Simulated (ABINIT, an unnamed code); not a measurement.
# A GW chain in ABINIT: SrCl2 (Fm-3m), part 2 of 2

Wanted: ground state, empty states, screening and self-energy for SrCl2 (Fm-3m).

ABINIT 10.8.3.22 (patched build); PBE and many-body steps on it, plane waves. Known limits of the many-body steps: not at the basis limit; no spin-orbit coupling; coarse k mesh.

So far. Step 2 (Ground state): The gap is indirect, with the least direct gap 0.17 eV higher. Step 3 (Bands along the symmetry lines): The gap is 5.343 eV, as in the run before at this level.

## 4. Empty states on the mesh, 2×2×2 mesh, 163 bands

Level of this step: DFT, PBE, plane waves, norm-conserving pseudopotentials (ABINIT).

The sums over transitions need many empty states on a uniform mesh; this step solves for them.

The input, run.abi:

```
acell 3*1.0 Angstrom
rprim 
  -0.000000000000 3.488350000000 3.488350000000
  3.488350000000 -0.000000000000 3.488350000000
  3.488350000000 3.488350000000 -0.000000000000
ntypat 2
znucl 38 17
natom 3
typat 1 2 2
xred 
  0.000000000000 0.000000000000 0.000000000000
  0.250000000000 0.250000000000 0.250000000000
  0.750000000000 0.750000000000 0.750000000000
pp_dirpath "pseudos"
pseudos "Sr.upf, Cl.upf"
ecut 28
ngkpt 2 2 2
nshiftk 1
shiftk 0 0 0
kptopt 1
chksymbreak 0
iscf -2
irdden 1
istwfk *1
nband 163
nbdbuf 14
tolwfr 1e-09
nstep 60
prtvol 0
indata_prefix "in"
outdata_prefix "out"
tmpdata_prefix "tmp"
```

On the command line:

```console
> abinit run.abi > log
```

Numbers of over 12 decimals in the logs are rounded to 6 here.

The log of the run:

```text
.Version 10.8.3.22 of ABINIT. v10.8.2 released Aug 2026.

 Symmetries : space group Fm -3 m (#225); Bravais cF (face-center cubic)
[... echo of the input left out ...]
== DATASET  1 ==================================================================
-   mpi_nproc: 1, omp_nthreads: -1 (-1 if OMP is not activated)

--- !DatasetInfo
iteration_state: {dtset: 1, }
dimensions: {natom: 3, nkpt: 3, mband: 163, nsppol: 1, nspinor: 1, nspden: 1, mpw: 4088, }
cutoff_energies: {ecut:  28.0, pawecutdg:  -1.0, }
electrons: {nelect:   2.40000000E+01, charge:   0.00000000E+00, occopt:   1.00000000E+00, tsmear:   1.00000000E-02, }

 Real(R)+Recip(G) space primitive vectors, cartesian coordinates (Bohr,Bohr^-1):
 R(1)=  0.0000000  6.5920261  6.5920261  G(1)= -0.0758492  0.0758492  0.0758492
 R(2)=  6.5920261  0.0000000  6.5920261  G(2)=  0.0758492 -0.0758492  0.0758492
 R(3)=  6.5920261  6.5920261  0.0000000  G(3)=  0.0758492  0.0758492 -0.0758492
 Unit cell volume ucvol=  5.7291047E+02 bohr^3
 Angles (23,13,12)=  6.00000000E+01  6.00000000E+01  6.00000000E+01 degrees

 getcut: wavevector=  0.0000  0.0000  0.0000  ngfft=  48  48  48
         ecut(hartree)=     28.000   => boxcut(ratio)=   2.16154

--- Pseudopotential description ------------------------------------------------
- Sr Generated using ONCVPSP code by D. R. Hamann
- 38.00000  10.00000  171031                  znucl, zion, pspdat
12 -101130 2 -1 1834                          pspcod,pspxc,lmax,lloc,mmax
     nproj     2     2     2
  pspatm : epsatm=   12.84204793
         --- l  ekb(1:nproj) -->
             0    9.951127    1.027824
             1    7.382610    1.665143
             2    4.168853    0.950057
 pspatm: atomic psp has been read  and splines computed

- Cl Generated using ONCVPSP code by D. R. Hamann
- 17.00000   7.00000  171031                  znucl, zion, pspdat
12 -101130 2 -1 1028                          pspcod,pspxc,lmax,lloc,mmax
     nproj     2     2     2
  pspatm : epsatm=    9.12776517
         --- l  ekb(1:nproj) -->
[...]
pspatm: atomic psp has been read  and splines computed

--------------------------------------------------------------------------------

================================================================================
 prteigrs : about to open file out_EIG
 Non-SCF case, kpt    1 (  0.00000  0.00000  0.00000), residuals and eigenvalues=
  3.50E-10  7.40E-11  8.62E-11  1.13E-10  4.25E-10  5.23E-10  3.61E-10  4.99E-10
  8.31E-10  4.87E-11  2.98E-10  6.95E-10  4.77E-11  4.14E-10  7.85E-10  2.13E-10
  4.49E-10  9.04E-10  7.10E-11  4.63E-10  9.25E-10  9.00E-11  8.80E-10  8.50E-10
[...]
-1.1454E+00 -4.8351E-01 -4.8351E-01 -4.8351E-01 -4.2746E-01 -3.9632E-01
 -1.6493E-02 -1.6493E-02 -1.6493E-02  4.9003E-02  4.9003E-02  4.9003E-02
  2.5763E-01  2.8575E-01  2.8575E-01  3.9110E-01  3.9110E-01  3.9110E-01
[...]
2.8125E+00  2.8125E+00  2.8429E+00  2.8429E+00  2.8429E+00  2.9177E+00
  2.9178E+00  2.9183E+00  2.9353E+00  2.9363E+00  2.9376E+00  2.9384E+00
  2.9453E+00
 prteigrs : prtvol=0 or 1, do not print more k-points.

--- !ResultsGS
iteration_state: {dtset: 1, }
comment   : Summary of ground state results
lattice_vectors:
- [ -0.0000000,   6.5920261,   6.5920261, ]
- [  6.5920261,  -0.0000000,   6.5920261, ]
- [  6.5920261,   6.5920261,  -0.0000000, ]
lattice_lengths: [   9.32253,    9.32253,    9.32253, ]
lattice_angles: [ 60.000,  60.000,  60.000, ] # degrees, (23, 13, 12)
lattice_volume:   5.7291047E+02
convergence: {deltae:  0.000E+00, res2:  0.000E+00, residm:  9.926E-10, diffor:  0.000E+00, }
etotal    :  -6.73065213E+01
entropy   :   0.00000000E+00
fermie    :   6.12810147E-02
cartesian_stress_tensor: null
pressure_GPa: null
xred      :
- [  0.0000E+00,   0.0000E+00,   0.0000E+00, Sr]
- [  2.5000E-01,   2.5000E-01,   2.5000E-01, Cl]
- [  7.5000E-01,   7.5000E-01,   7.5000E-01, Cl]
cartesian_forces: null
force_length_stats: {min: null, max: null, mean: null, }

 Integrated electronic density in atomic spheres:
 ------------------------------------------------
 Atom  Sphere_radius  Integrated_density
[...]
================================================================================

 ----iterations are completed or convergence reached----

 Mean square residual over all n,k,spin=   42.663E-11; max=  99.258E-11
 reduced coordinates (array xred) for    3 atoms
[...]
0.750000000000      0.750000000000      0.750000000000

 cartesian coordinates (angstrom) at end:
    1      0.000000     0.000000     0.000000
    2      1.744175     1.744175     1.744175
    3      5.232525     5.232525     5.232525
 length scales=  1.889726125908  1.889726125908  1.889726125908 bohr
              =  1.000000000000  1.000000000000  1.000000000000 angstroms
 prteigrs : about to open file out_EIG
 Eigenvalues (hartree) for nkpt=   3  k points:
 kpt#   1, nband=163, wtk=  0.12500, kpt=  0.0000  0.0000  0.0000 (reduced coord)
[...]
2.64195    2.68519    2.68519    2.68519    2.77694    2.80786    2.81252    2.81252
   2.84292    2.84292    2.84292    2.91767    2.91780    2.91829    2.93530    2.93631
   2.93764    2.93837    2.94532
 prteigrs : prtvol=0 or 1, do not print more k-points.

== END DATASET(S) ==============================================================
================================================================================

 -outvars: echo values of variables after computation  --------
            nband         163
             nkpt           3
          spgroup         225
 [... the other variables as echoed above ...]

 Calculation completed.
```

This step gave:

* gap: 5.343 eV
* k of the valence top: 0.5, 0.5, 0
* k of the conduction bottom: 0, 0, 0
* least direct gap: 5.512 eV
* k points computed: 3
* lowest point of the top converged band, above the valence top: 73.8969 eV

On this mesh the gap is 5.343 eV.

## 5. Screening, 2×2×2 mesh, 149 bands, screening to 176.9 eV

The RPA dielectric matrix is built and inverted for each q.

This step: RPA screening on PBE, plane waves, norm-conserving pseudopotentials.

Changes to run.abi since step 4:

```diff
@@ -21,10 +21,11 @@
 chksymbreak 0
-iscf -2
-irdden 1
 istwfk *1
-nband 163
-nbdbuf 14
-tolwfr 1e-09
-nstep 60
-prtvol 0
+occopt 1
+irdwfk 1
+optdriver 3
+nband 149
+ecuteps 6.5
+inclvkb 2
+awtr 1
+symchi 1
 indata_prefix "in"
```

On the command line:

```console
> abinit run.abi > log
```

The log of the run:

```text
.Version 10.8.3.22 of ABINIT. v10.8.2 released Aug 2026.

 Symmetries : space group Fm -3 m (#225); Bravais cF (face-center cubic)
[... echo of the input left out ...]
== DATASET  1 ==================================================================
-   mpi_nproc: 1, omp_nthreads: -1 (-1 if OMP is not activated)

--- !DatasetInfo
iteration_state: {dtset: 1, }
dimensions: {natom: 3, nkpt: 3, mband: 149, nsppol: 1, nspinor: 1, nspden: 1, mpw: 4088, }
cutoff_energies: {ecut:  28.0, pawecutdg:  -1.0, }
electrons: {nelect:   2.40000000E+01, charge:   0.00000000E+00, occopt:   1.00000000E+00, tsmear:   1.00000000E-02, }

 SCREENING: Calculation of the susceptibility and dielectric matrices

 Based on a program developped by R.W. Godby, V. Olevano, G. Onida, and L. Reining.
 Incorporated in ABINIT by V. Olevano, G.-M. Rignanese, and M. Torrent.
.Using double precision arithmetic ; gwpc =  8

[... cell and pseudopotentials left out ...]
--------------------------------------------------------------------------------

 ==== K-mesh for the wavefunctions ====
 Number of points in the irreducible wedge :     3
[... list of points left out ...]
 Together with 48 symmetry operations and time-reversal symmetry
 yields     8 points in the full Brillouin Zone.

 ==== Q-mesh for the screening function ====
 Number of points in the irreducible wedge :     3
[... list of points left out ...]
 Together with 48 symmetry operations and time-reversal symmetry
 yields     8 points in the full Brillouin Zone.

 setmesh: FFT mesh size selected  =    36x   36x   36
          total number of points  =        46656

 vcoul_init : cutoff-mode = AUXILIARY_FUNCTION
 q-points for optical limit:   1
     1)      0.000010    0.000020    0.000030

- screening: taking advantage of time-reversal symmetry
- Maximum band index for partially occupied states nbvw = 12
- Remaining bands to be divided among processors   nbcw = 137
- Number of bands treated by each node ~137

 Number of electrons calculated from density =   24.0000; Expected =   24.0000
 average of density, n =  0.041891
 r_s =    1.7862
 omega_plasma =   19.7432 [eV]

 calculating chi0 at frequencies [eV] :
  1    0.000000E+00    0.000000E+00
  2    0.000000E+00    1.974321E+01

--------------------------------------------------------------------------------
  q-point number  1        q = ( 0.000000, 0.000000, 0.000000) [r.l.u.]
--------------------------------------------------------------------------------
[... chi0 elements left out ...]
 For q-point:  0.000010 0.000020 0.000030
  dielectric constant =   2.8656
  dielectric constant without local fields =   3.3738

  Average fulfillment of the sum rule on Im[epsilon] for q-point    1 :     77.27  [%]
[... wings left out ...]
  q-point number  2        q = ( 0.500000, 0.000000, 0.000000) [r.l.u.]
--------------------------------------------------------------------------------
[... chi0 elements left out ...]
  Average fulfillment of the sum rule on Im[epsilon] for q-point    2 :     81.21  [%]

 [... 1 further q-points ...]
```

Numbers from this step:

- ε∞ with local fields, on this mesh, along the program's q direction: 2.866
- the same without local fields: 3.374
- plasma frequency: 19.74 eV
- plane waves in the screening matrix: 459

Local fields lower ε∞ by 15 %. On a Γ-centred mesh this coarse the value itself is usually too large, while a short band sum pulls it down.

## 6. Self-energy, 2×2×2 mesh, 149 bands, screening to 176.9 eV

The self-energy is evaluated for the states that the input lists, and the levels follow from it, in one-shot runs by the linearised quasiparticle equation.

This step: G0W0 on PBE, plane waves, norm-conserving pseudopotentials.

Changes to run.abi since step 5:

```diff
@@ -24,8 +24,17 @@
 irdwfk 1
-optdriver 3
+optdriver 4
 nband 149
+gwcalctyp 0
+ecutsigx 28
+symsigma 1
+nkptgw 2
+kptgw 
+  0.5000000000 0.5000000000 0.0000000000
+  0.0000000000 0.0000000000 0.0000000000
+bdgw 
+  10 14
+  10 15
 ecuteps 6.5
-inclvkb 2
-awtr 1
-symchi 1
+irdscr 1
+ppmodel 1
 indata_prefix "in"
```

On the command line:

```console
> abinit run.abi > log
```

The log of the run:

```text
.Version 10.8.3.22 of ABINIT. v10.8.2 released Aug 2026.

 Symmetries : space group Fm -3 m (#225); Bravais cF (face-center cubic)
[... echo of the input left out ...]
== DATASET  1 ==================================================================
-   mpi_nproc: 1, omp_nthreads: -1 (-1 if OMP is not activated)

--- !DatasetInfo
iteration_state: {dtset: 1, }
dimensions: {natom: 3, nkpt: 3, mband: 149, nsppol: 1, nspinor: 1, nspden: 1, mpw: 4088, }
cutoff_energies: {ecut:  28.0, pawecutdg:  -1.0, }
electrons: {nelect:   2.40000000E+01, charge:   0.00000000E+00, occopt:   1.00000000E+00, tsmear:   1.00000000E-02, }

 SIGMA: Calculation of the GW corrections

 Based on a program developped by R.W. Godby, V. Olevano, G. Onida, and L. Reining.
 Incorporated in ABINIT by V. Olevano, G.-M. Rignanese, and M. Torrent.
.Using double precision arithmetic ; gwpc =  8

[... cell and pseudopotentials left out ...]
--------------------------------------------------------------------------------

 ==== K-mesh for the wavefunctions ====
 Number of points in the irreducible wedge :     3
[... list of points left out ...]
 Together with 48 symmetry operations and time-reversal symmetry
 yields     8 points in the full Brillouin Zone.

 ==== Q-mesh for screening function ====
 Number of points in the irreducible wedge :     3
[... list of points left out ...]
 Together with 48 symmetry operations and time-reversal symmetry
 yields     8 points in the full Brillouin Zone.

 vcoul_init : cutoff-mode = AUXILIARY_FUNCTION
 q-points for optical limit:   1
     1)      0.000010    0.000020    0.000030
 setmesh: FFT mesh size selected  =    45x   45x   45
          total number of points  =        91125

 Number of electrons calculated from density =   24.0000; Expected =   24.0000
 average of density, n =  0.041891
 r_s =    1.7862
 omega_plasma =   19.7432 [eV]

 === KS Band Gaps ===
  >>>> For spin  1
   Minimum direct gap =   5.5119 [eV], located at k-point      :   0.5000  0.5000  0.0000
   Fundamental gap    =   5.3429 [eV], Top of valence bands at :   0.5000  0.5000  0.0000
                                       Bottom of conduction at :   0.0000  0.0000  0.0000
 SIGMA fundamental parameters:
 PLASMON POLE MODEL  1
 number of plane-waves for SigmaX                 4015
 number of plane-waves for SigmaC and W            459
 number of plane-waves for wavefunctions          4015
 number of bands                                   149
 number of independent spin polarizations            1
 number of spinorial components                      1
 number of k-points in IBZ                           3
 number of q-points in IBZ                           3
 number of symmetry operations                      48
 number of k-points in BZ                            8
 number of q-points in BZ                            8
 number of frequencies for dSigma/dE                 9
 frequency step for dSigma/dE [eV]                0.25
 number of omega for Sigma on real axis              0
 max omega for Sigma on real axis  [eV]           0.00
 zcut for avoiding poles [eV]                     0.10

 EPSILON^-1 parameters (SCR file):
 dimension of the eps^-1 matrix on file            459
 dimension of the eps^-1 matrix used               459
 number of plane-waves for wavefunctions          4015
 number of bands                                   149
 number of q-points in IBZ                           3
 number of frequencies                               2
 number of real frequencies                          1
 number of imag frequencies                          1

 matrix elements of self-energy operator (all in [eV])

 Perturbative Calculation

--- !SelfEnergy_ee
iteration_state: {dtset: 1, }
kpoint     : [   0.500,    0.500,    0.000, ]
spin       : 1
KS_gap     :    5.512
QP_gap     :    7.892
Delta_QP_KS:    2.380
data: !SigmaeeData |
     Band     E0 <VxcDFT>   SigX SigC(E0)      Z dSigC/dE  Sig(E)    E-E0       E
       10   1.271 -14.390 -18.136   2.127   0.808  -0.238 -15.698  -1.308  -0.036
       11   1.271 -14.390 -18.136   2.127   0.808  -0.238 -15.698  -1.308  -0.036
       12   1.668 -14.805 -18.519   2.122   0.807  -0.239 -16.090  -1.285   0.383
       13   7.179  -8.452  -4.054  -3.126   0.861  -0.162  -7.357   1.096   8.275
       14   8.722 -11.003  -5.545  -3.495   0.850  -0.176  -9.334   1.669  10.391

--- !SelfEnergy_ee
iteration_state: {dtset: 1, }
kpoint     : [   0.000,    0.000,    0.000, ]
spin       : 1
KS_gap     :    5.677
QP_gap     :    7.768
Delta_QP_KS:    2.091
data: !SigmaeeData |
     Band     E0 <VxcDFT>   SigX SigC(E0)      Z dSigC/dE  Sig(E)    E-E0       E
       10   1.333 -14.472 -18.305   2.171   0.807  -0.239 -15.813  -1.341  -0.007
       11   1.333 -14.472 -18.305   2.171   0.807  -0.239 -15.813  -1.341  -0.007
       12   1.333 -14.472 -18.305   2.171   0.807  -0.239 -15.813  -1.341  -0.007
       13   7.010  -7.720  -3.616  -3.232   0.861  -0.162  -6.970   0.750   7.761
       14   7.776  -9.730  -4.691  -3.314   0.856  -0.168  -8.253   1.476   9.252
       15   7.776  -9.730  -4.691  -3.314   0.856  -0.168  -8.253   1.476   9.252

== END DATASET(S) ==============================================================
================================================================================

 -outvars: echo values of variables after computation  --------
           etotal      0.0000000000E+00
            nband         149
             nkpt           3
          spgroup         225
 [... the other variables as echoed above ...]

 Calculation completed.
```

This step gave:

* G0W0 gap on the points computed: 7.378 eV
* starting gap on the mesh: 5.343 eV
* k of the valence top: 0.5, 0.5, 0
* k of the conduction bottom: 0, 0, 0
* Z at the valence top: 0.807
* Z at the conduction bottom: 0.861
* least direct G0W0 gap on the computed points: 7.768 eV

The gap on the mesh goes from 5.34 eV to 7.38 eV, a correction of +2.04 eV.

Limits: finite bands, cutoff and mesh; no spin-orbit coupling; coarse k mesh. v1 is the top filled band, c1 the lowest empty one. The levels before and after the correction (eV, zero at the valence-band top of each column):

|  | conduction bottom | valence top |
| --- | --- | --- |
| Kohn-Sham | 5.34 | 0.00 |
| G0W0 | 7.38 | 0.00 |

|  | level | energy (eV) |
| --- | --- | --- |
| Kohn-Sham | (0.5 0.5 0) v3-v2 | -0.396 |
| Kohn-Sham | (0.5 0.5 0) v1 | 0.000 |
| Kohn-Sham | (0.5 0.5 0) c1 | 5.512 |
| Kohn-Sham | (0.5 0.5 0) c2 | 7.054 |
| Kohn-Sham | Γ v3-v1 | -0.334 |
| Kohn-Sham | Γ c1 | 5.343 |
| Kohn-Sham | Γ c2-c3 | 6.108 |
| G0W0 | (0.5 0.5 0) v3-v2 | -0.419 |
| G0W0 | (0.5 0.5 0) v1 | 0.000 |
| G0W0 | (0.5 0.5 0) c1 | 7.892 |
| G0W0 | (0.5 0.5 0) c2 | 10.008 |
| G0W0 | Γ v3-v1 | -0.390 |
| G0W0 | Γ c1 | 7.378 |
| G0W0 | Γ c2-c3 | 8.869 |

## 8. Results

```json
{"PBE gap": "5.34 eV, indirect", "G0W0 gap on the mesh": "7.38 eV", "GW settings": "2×2×2 mesh, 149 bands, screening to 176.9 eV, Godby-Needs plasmon pole", "known limits": "not at the basis limit; no spin-orbit coupling; coarse k mesh"}
```

In words: G0W0 moves the gap on the mesh from 5.34 eV to 7.38 eV (+2.04 eV), with Z of 0.81 and 0.86 at the edges. Local fields lower the RPA ε∞ on this mesh from 3.37 to 2.87; a Γ-centred mesh this coarse tends to raise both, most where the direct gap is narrow, while a short band sum lowers them. Only 2 of the mesh's irreducible points were corrected, so a valley elsewhere could overtake. Bands and cutoff are finite, so the gap is not at the basis limit. The miss can reach some tenths of an eV and take either sign; the mesh is an error of its own. In the G0W0 run levels were corrected at 2 k points alone, so a gap called «on the mesh» is the least over those, and an edge elsewhere would be missed. The 2×2×2 mesh is coarse for this cell, which bears on the long-range parts of exchange and screening. The many-body steps are scalar-relativistic: spin-orbit coupling is not in them.

[Paths, hosts, dates, memory and timing lines, banners, echoed tables and standing remarks are left out of the program output.]

[Logs are printed without paths, hosts, clocks, repeated set-up lines and the standing remarks that a program may print on its own settings, such as how far it seeks lower states.]

[Runs of the session that timed out or met a known fault of the program may be left out.]

[Hosts, paths, dates, database ids (printed as entryN), source tags and the programs' standing remarks are cut or masked in the printed files.]

[G0W0 gaps are taken among the corrected bands and points alone; a level outside them can change the order at an edge.]

[Where the unnamed code stands beside ABINIT at settings called matched, ABINIT's density can come from a denser mesh and the files from another edition; pairs whose starting gaps differed by over 0.03 eV were left out, so agreement reads better than it is.]
